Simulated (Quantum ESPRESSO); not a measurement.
**Collinear magnetic orders of CuWO4 with Quantum ESPRESSO**

Aim: find out which collinear order of CuWO4 costs least.

Method: LDA; plane waves with GBRV 1.5 LDA potentials, no spin-orbit coupling, in Quantum ESPRESSO 7.5.

## 1. The starting structure

The cell holds 12 atoms: 2 Cu, 2 W and 8 O. Its edges and angles: a = 4.696 Å, b = 4.874 Å, c = 5.829 Å, α = 88.4°, β = 82.8°, γ = 87.6°.

The cell comes from the Crystallography Open Database.

## 2. Run 1, typed as ferro ++

The signs are those of the starting moments on the seeded atoms, the atoms that are given a moment.

File pw.in:

```
&CONTROL
  calculation = 'scf'
  prefix = 'pwscf'
  outdir = './tmp'
  pseudo_dir = './pseudo'
  disk_io = 'nowf'
/
&SYSTEM
  ibrav = 0
  celldm(1) = 8
  nat = 12
  ntyp = 3
  ecutwfc = 40
  ecutrho = 280
  nbnd = 74
  occupations = 'smearing'
  smearing = 'fd'
  degauss = 0.00367493
  nspin = 2
  starting_magnetization(1) = 0.0526
  starting_magnetization(2) = 0
  starting_magnetization(3) = 0
/
&ELECTRONS
  conv_thr = 2.4d-08
  electron_maxstep = 150
  mixing_beta = 0.3
/
ATOMIC_SPECIES
Cu     63.5460 cu_lda_v1.2.uspp.F.UPF
W     183.8400 w_lda_v1.2.uspp.F.UPF
O      15.9990 o_lda_v1.2.uspp.F.UPF
CELL_PARAMETERS alat
   1.1093637214616    0.0000000000000    0.0000000000000
   0.0490111256506    1.1501774026444    0.0000000000000
   0.1728010651790    0.0318361699831    1.3655729172783
ATOMIC_POSITIONS crystal
Cu      0.4962000000    0.7638000000    0.6621000000
Cu      0.5038000000    0.2362000000    0.3379000000
W       0.0166000000    0.7330000000    0.1745000000
W       0.9834000000    0.2670000000    0.8255000000
O       0.2481000000    0.5829000000    0.3556000000
O       0.7519000000    0.4171000000    0.6444000000
O       0.2243000000    0.5676000000    0.8769000000
O       0.7757000000    0.4324000000    0.1231000000
O       0.7293000000    0.9044000000    0.3859000000
O       0.2707000000    0.0956000000    0.6141000000
O       0.7845000000    0.9488000000    0.9036000000
O       0.2155000000    0.0512000000    0.0964000000
K_POINTS automatic
4 4 4 0 0 0
```

Run with:

```bash
> OMP_NUM_THREADS=1 mpirun -n 4 pw.x -nk 4 -in pw.in > pw.out
```

Output:

```text
Program PWSCF v.7.5 starts

     Message from routine setup:
     using ibrav=0 with symmetry is DISCOURAGED, use correct ibrav instead

     K-points division:     npool     =       4
     Subspace diagonalization in iterative solution of the eigenvalue problem:

     G-vector sticks info
     --------------------
     sticks:   dense  smooth     PW     G-vecs:    dense   smooth      PW
     Sum        1821    1039    307                70665    30509    4859

     Using Slab Decomposition

     bravais-lattice index     =            0
     lattice parameter (alat)  =       8.0000  a.u.
     unit-cell volume          =     892.1208 (a.u.)^3
     number of atoms/cell      =           12
     number of atomic types    =            3
     number of electrons       =       114.00
     number of Kohn-Sham states=           74
     kinetic-energy cutoff     =      40.0000  Ry
     charge density cutoff     =     280.0000  Ry
     scf convergence threshold =      2.4E-08
     mixing beta               =       0.3000
     number of iterations used =            8  plain     mixing
     Exchange-correlation= SLA  PZ   NOGX NOGC
                           (   1   1   0   0   0   0   0)

     celldm(1)=   8.000000  celldm(2)=   0.000000  celldm(3)=   0.000000
     celldm(4)=   0.000000  celldm(5)=   0.000000  celldm(6)=   0.000000

     crystal axes: (cart. coord. in units of alat)
               a(1) = (   1.109364   0.000000   0.000000 )
               a(2) = (   0.049011   1.150177   0.000000 )
               a(3) = (   0.172801   0.031836   1.365573 )

     reciprocal axes: (cart. coord. in units 2 pi/alat)
               b(1) = (  0.901418 -0.038411 -0.113171 )
               b(2) = (  0.000000  0.869431 -0.020269 )
               b(3) = (  0.000000  0.000000  0.732293 )

     PseudoPot. # 1 for Cu read from file:
     cu_lda_v1.2.uspp.F.UPF
     Pseudo is Ultrasoft + core correction, Zval = 19.0
     Generated by new atomic code, or converted to UPF format
     Using radial grid of  867 points,  6 beta functions with:
                l(1) =   0
                l(2) =   0
                l(3) =   1
                l(4) =   1
                l(5) =   2
                l(6) =   2
     Q(r) pseudized with  8 coefficients,  rinner =    1.150   1.150   1.150
                                                       1.150   1.150

     PseudoPot. # 2 for W  read from file:
     w_lda_v1.2.uspp.F.UPF
     Pseudo is Ultrasoft + core correction, Zval = 14.0
     Generated by new atomic code, or converted to UPF format
     Using radial grid of  923 points,  8 beta functions with:
                l(1) =   0
                l(2) =   0
                l(3) =   0
                l(4) =   1
                l(5) =   1
                l(6) =   2
                l(7) =   2
                l(8) =   3
     Q(r) pseudized with  6 coefficients,  rinner =    1.350   1.350   1.350
                                                       1.350   1.350   1.350
                                                       1.350

     PseudoPot. # 3 for O  read from file:
     o_lda_v1.2.uspp.F.UPF
     Pseudo is Ultrasoft + core correction, Zval =  6.0
     Generated by new atomic code, or converted to UPF format
     Using radial grid of  737 points,  5 beta functions with:
                l(1) =   0
                l(2) =   0
                l(3) =   1
                l(4) =   1
                l(5) =   2
     Q(r) pseudized with  8 coefficients,  rinner =    0.900   0.900   0.900
                                                       0.900   0.900

     atomic species   valence    mass     pseudopotential
     Cu               19.00    63.54600     Cu( 1.00)
     W                14.00   183.84000     W ( 1.00)
     O                 6.00    15.99900     O ( 1.00)

     Starting magnetic structure
     atomic species   magnetization
     Cu              0.053
     W               0.000
     O               0.000

      2 Sym. Ops., with inversion, found

   Cartesian axes

     site n.     atom                  positions (alat units)
         1        Cu     tau(   1) = (   0.7023126   0.8995842   0.9041458  )
         2        Cu     tau(   2) = (   0.6288634   0.2824293   0.4614271  )
         3        W      tau(   3) = (   0.0844944   0.8486354   0.2382925  )
         4        W      tau(   4) = (   1.2466815   0.3333781   1.1272804  )
         5        O      tau(   5) = (   0.3652498   0.6817594   0.4855977  )
         6        O      tau(   6) = (   0.9659261   0.5002542   0.8799752  )
         7        O      tau(   7) = (   0.4281783   0.6807578   1.1974709  )
         8        O      tau(   8) = (   0.9029977   0.5012557   0.1681020  )
         9        O      tau(   9) = (   0.9200686   1.0525060   0.5269746  )
        10        O      tau(  10) = (   0.4111074   0.1295076   0.8385983  )
        11        O      tau(  11) = (   1.0729406   1.1200555   1.2339317  )
        12        O      tau(  12) = (   0.2582353   0.0619581   0.1316412  )

     number of k points=    36  Fermi-Dirac smearing, width (Ry)=  0.0037
                       cart. coord. in units 2pi/alat
        k(    1) = (   0.0000000   0.0000000   0.0000000), wk =   0.0156250
        k(    2) = (   0.0000000   0.0000000   0.1830733), wk =   0.0312500
        k(    3) = (   0.0000000   0.0000000  -0.3661467), wk =   0.0156250
        k(    4) = (   0.0000000   0.2173578  -0.0050674), wk =   0.0312500
        k(    5) = (   0.0000000   0.2173578   0.1780060), wk =   0.0312500
        [... 31 further k-points ...]

     Dense  grid:    70665 G-vectors     FFT dimensions: (  48,  50,  60)

     Smooth grid:    30509 G-vectors     FFT dimensions: (  36,  40,  45)

     Check: negative core charge=   -0.000002
     Generating pointlists ...
     new r_m :   0.1879 (alat units)  1.5030 (a.u.) for type    1
     new r_m :   0.1690 (alat units)  1.3519 (a.u.) for type    2
     new r_m :   0.1690 (alat units)  1.3519 (a.u.) for type    3

     Initial potential from superposition of free atoms

     starting charge     111.7994, renormalised to     114.0000

     negative rho (up, down):  6.247E-02 6.247E-02
     Starting wfcs are   84 randomized atomic wfcs

     Self-consistent Calculation

     iteration #  1     ecut=    40.00 Ry     beta= 0.30
     Davidson diagonalization with overlap
     ethr =  1.00E-02,  avg # of iterations =  2.2

     negative rho (up, down):  6.133E-02 6.132E-02

     total energy              =   -1382.97299908 Ry
     estimated scf accuracy    <       5.05432843 Ry

     total magnetization       =     1.45 Bohr mag/cell
     absolute magnetization    =     1.49 Bohr mag/cell

     iteration #  2     ecut=    40.00 Ry     beta= 0.30
     Davidson diagonalization with overlap
     ethr =  4.43E-03,  avg # of iterations =  2.0

     negative rho (up, down):  6.196E-02 6.198E-02

     total energy              =   -1383.83706862 Ry
     estimated scf accuracy    <       1.04187929 Ry

     total magnetization       =     1.46 Bohr mag/cell
     absolute magnetization    =     1.53 Bohr mag/cell

     iteration #  3     ecut=    40.00 Ry     beta= 0.30
     Davidson diagonalization with overlap
     ethr =  9.14E-04,  avg # of iterations =  1.8

     negative rho (up, down):  6.207E-02 6.209E-02

     total energy              =   -1384.02281052 Ry
     estimated scf accuracy    <       0.33495866 Ry

     total magnetization       =     1.06 Bohr mag/cell
     absolute magnetization    =     1.12 Bohr mag/cell

     [... further iterations left out ...]

     iteration # 15     ecut=    40.00 Ry     beta= 0.30
     Davidson diagonalization with overlap
     ethr =  8.11E-11,  avg # of iterations =  1.6

     negative rho (up, down):  6.243E-02 6.245E-02

     total energy              =   -1384.04549351 Ry
     estimated scf accuracy    <       0.00000006 Ry

     total magnetization       =     1.40 Bohr mag/cell
     absolute magnetization    =     1.47 Bohr mag/cell

     iteration # 16     ecut=    40.00 Ry     beta= 0.30
     Davidson diagonalization with overlap
     ethr =  5.00E-11,  avg # of iterations =  1.5

     negative rho (up, down):  6.243E-02 6.245E-02

     total energy              =   -1384.04549354 Ry
     estimated scf accuracy    <       0.00000004 Ry

     total magnetization       =     1.40 Bohr mag/cell
     absolute magnetization    =     1.47 Bohr mag/cell

     iteration # 17     ecut=    40.00 Ry     beta= 0.30
     Davidson diagonalization with overlap
     ethr =  3.75E-11,  avg # of iterations =  1.9

     negative rho (up, down):  6.243E-02 6.245E-02

     total energy              =   -1384.04549356 Ry
     estimated scf accuracy    <       0.00000004 Ry

     total magnetization       =     1.39 Bohr mag/cell
     absolute magnetization    =     1.47 Bohr mag/cell

     iteration # 18     ecut=    40.00 Ry     beta= 0.30
     Davidson diagonalization with overlap
     ethr =  3.49E-11,  avg # of iterations =  2.5

     negative rho (up, down):  6.243E-02 6.245E-02

     Magnetic moment per site  (integrated on atomic sphere of radius R)
     atom   1 (R=0.188)  charge= 16.3420  magn=  0.4341
     atom   2 (R=0.188)  charge= 16.3420  magn=  0.4341
     atom   3 (R=0.169)  charge=  7.4041  magn=  0.0043
     atom   4 (R=0.169)  charge=  7.4041  magn=  0.0043
     atom   5 (R=0.169)  charge=  4.8156  magn=  0.0417
     atom   6 (R=0.169)  charge=  4.8156  magn=  0.0417
     atom   7 (R=0.169)  charge=  4.8210  magn=  0.0456
     atom   8 (R=0.169)  charge=  4.8210  magn=  0.0456
     atom   9 (R=0.169)  charge=  4.7855  magn=  0.1053
     atom  10 (R=0.169)  charge=  4.7855  magn=  0.1053
     atom  11 (R=0.169)  charge=  4.7773  magn=  0.0273
     atom  12 (R=0.169)  charge=  4.7773  magn=  0.0273

     End of self-consistent calculation

     [... lines left out ...]
     the Fermi energy is     9.6946 ev

!    total energy              =   -1384.04549361 Ry
     estimated scf accuracy    <       0.00000002 Ry
     smearing contrib. (-TS)   =      -0.00311027 Ry
     internal energy E=F+TS    =   -1384.04238335 Ry

     The total energy is F=E-TS. E is the sum of the following terms:
     one-electron contribution =    -859.04997790 Ry
     hartree contribution      =     485.40762855 Ry
     xc contribution           =    -215.49118243 Ry
     ewald contribution        =    -794.90885157 Ry

     total magnetization       =     1.39 Bohr mag/cell
     absolute magnetization    =     1.47 Bohr mag/cell

     convergence has been achieved in  18 iterations

=------------------------------------------------------------------------------=
   JOB DONE.
=------------------------------------------------------------------------------=
```

The job ended after 2.7 min (4 MPI ranks of Arm Neoverse V2, shared host; peak memory 1.2 GiB; 11 min of CPU time).

Spin moment in the atom's sphere by atom:

| atom | spin moment in the atom's sphere (μB) |
| --- | --- |
| Cu1 | 0.434 |
| Cu2 | 0.434 |
| W3 | 0.004 |
| W4 | 0.004 |
| O5 | 0.042 |
| O6 | 0.042 |
| O7 | 0.046 |
| O8 | 0.046 |
| O9 | 0.105 |
| O10 | 0.105 |
| O11 | 0.027 |
| O12 | 0.027 |

Read from the output:

```
smearing term TS       : 0.04232 eV
magnetization          : 1.393 μB
absolute magnetization : 1.465 μB
final state            : ferromagnetic
```

Spin density in the ab plane at fractional z = 0.356, with atoms of Cu and O within 0.2 Å of it.

Values in e/Å³, 14 rows by 14 columns, each cell a mean:
```
0.0 0.0 0.0 0.0 0.0 0.0 0.0 0.0 0.0 0.1 0.2 0.1 0.0 0.0
0.0 0.0 0.0 0.0 0.0 0.0 0.0 0.0 0.0 0.1 0.1 0.1 0.0 0.0
0.0 0.0 0.0 0.0 0.0 0.0 0.0 0.0 0.0 0.0 0.0 0.0 0.0 0.0
0.0 0.0 0.0 0.0 0.0 0.0 0.0 0.0 0.0 0.0 0.0 0.0 0.0 0.0
0.0 0.0 0.0 0.0 0.0 0.0 0.0 0.0 0.0 0.0 0.0 0.0 0.0 0.0
0.0 0.0 0.0 0.1 0.1 0.0 0.0 0.0 0.0 0.0 0.0 0.0 0.0 0.0
0.0 0.0 0.0 0.1 0.1 0.0 0.0 0.0 0.0 0.0 0.0 0.0 0.0 0.0
0.0 0.0 0.0 0.0 0.0 0.0 0.0 0.0 0.0 0.0 0.0 0.0 0.0 0.0
0.0 0.0 0.0 0.0 0.0 0.0 0.1 0.0 0.0 0.0 0.0 0.0 0.0 0.0
0.0 0.0 0.0 0.0 0.0 0.1 0.7 0.4 0.1 0.0 0.0 0.0 0.0 0.0
0.0 0.0 0.0 0.0 0.0 0.1 0.9 1.4 0.3 0.0 0.0 0.0 0.0 0.0
0.0 0.0 0.0 0.0 0.0 0.1 0.3 0.6 0.4 0.0 0.0 0.0 0.0 0.0
0.0 0.0 0.0 0.0 0.0 0.0 0.0 0.0 0.1 0.0 0.0 0.0 0.0 0.0
0.0 0.0 0.0 0.0 0.0 0.0 0.0 0.0 0.0 0.0 0.1 0.0 0.0 0.0
```
Columns run along a (4.7 Å), rows up along b (4.9 Å). Atoms in or near the plane, at fractional coordinates: Cu at (0.50, 0.24), O at (0.25, 0.58), O at (0.73, 0.90).

Valence density in the ab plane at fractional z = 0.356, with atoms of Cu and O within 0.2 Å of it. It is the smooth field of the valence electrons, not physical close to the nuclei.

Ten steps, logarithmic in the rise over the least value, from '0' (0 e/Å³) to '9' (51 e/Å³), each cell a mean:
```
00000000245421
00000000245431
10000000123321
11222100011111
12344200000001
12455310000000
01354210000000
00122111000000
00001133210000
00001378520000
00001489730000
00000367520000
00000123211100
00000001123210
```
Columns run along a (4.7 Å), rows up along b (4.9 Å). Atoms in or near the plane, at fractional coordinates: Cu at (0.50, 0.24), O at (0.25, 0.58), O at (0.73, 0.90).

(Continued in part 2 of 2.)

[Logs and program files are shortened in this print: banners, set-up blocks, solver, clock and traceback lines can be left out without a mark of their own.]

[Logs are printed without paths, hosts, clocks, repeated set-up lines and the standing remarks that a program may print on its own settings, such as how far it seeks lower states.]

[Hosts, paths, dates, database ids (printed as entryN), source tags and the programs' standing remarks are cut or masked in the printed files.]

[Where a cell is said to come from a database of computed structures, the database is the Materials Project.]
